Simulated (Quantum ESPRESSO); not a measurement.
## SrCl2: electronic free energy of the static lattice less the lowest against volume, fitted and tested on a withheld row

System: SrCl2, 1 Sr and 2 Cl in the cell, space group Fm-3m. From the study “SrCl2 (Fm-3m): the LO frequency by hand”.

Method: DFT LDA, scalar-relativistic, plane waves, PseudoDojo norm-conserving pseudopotentials (Quantum ESPRESSO 7.5). Settings shared by all rows: cutoff 75 Ry, 8×8×8 k-mesh, fixed occupations, SCF threshold 1.00e-12 Ry.

Each row is one run; the cell is scaled evenly and the fractional positions agree within 0.0002.

Computed values, one withheld (times on 4 MPI ranks of Arm Neoverse V2, shared host):

```csv
volume (Å³/atom),electronic free energy of the static lattice less the lowest (meV/atom),time
24.62,14.55,32 s
25.405,?,17 s
26.191,0.00,20 s
26.977,3.07,20 s
27.762,11.65,24 s
```

Q: What electronic free energy of the static lattice less the lowest should the row at volume = 25.405 Å³/atom hold? Fit a suitable law to the other rows.

**Law.** Energy against volume follows the Birch–Murnaghan form, which is a polynomial in the Eulerian strain: second order (which fixes B′ at 4), a parabola in t = (V/26.191)^(−2/3) − 1. In symbols, E = c0 + c1 t + c2 t², with electronic free energy of the static lattice less the lowest in meV/atom.

**Fit.** Least squares on 4 rows gives c0 = 0.019085, c1 = 3.4621 and c2 = 8114.58.

```
volume (Å³/atom)         t  computed     fit  computed − fit
           24.62    0.0421     14.55  14.547           0.003
          26.191         0      0.00   0.019          -0.019
          26.977  -0.01952      3.07   3.043           0.027
          27.762  -0.03809     11.65  11.661          -0.011
```

The slope vanishes at t = -2.13e-4, so the minimum lies at V = 26.191 × (1 + t)^(−3/2) = 26.2 Å³/atom. There B = V d²E/dV² = (4/9)(1 + t)² (d²E/dt²) / V = 44.1 GPa.

**Prediction.** At volume = 25.405 Å³/atom, t = 0.020521, so the law predicts 3.507 meV/atom. The computed value is 3.44 meV/atom, 0.067 below the prediction. The row lies between fitted rows, so this is an interpolation.

[Host names and launcher messages were left out of these logs when they were recorded.]

[Logs are printed without paths, hosts, clocks, repeated set-up lines and the standing remarks that a program may print on its own settings, such as how far it seeks lower states.]

[Hosts, paths, dates, database ids (printed as entryN), source tags and the programs' standing remarks are cut or masked in the printed files.]
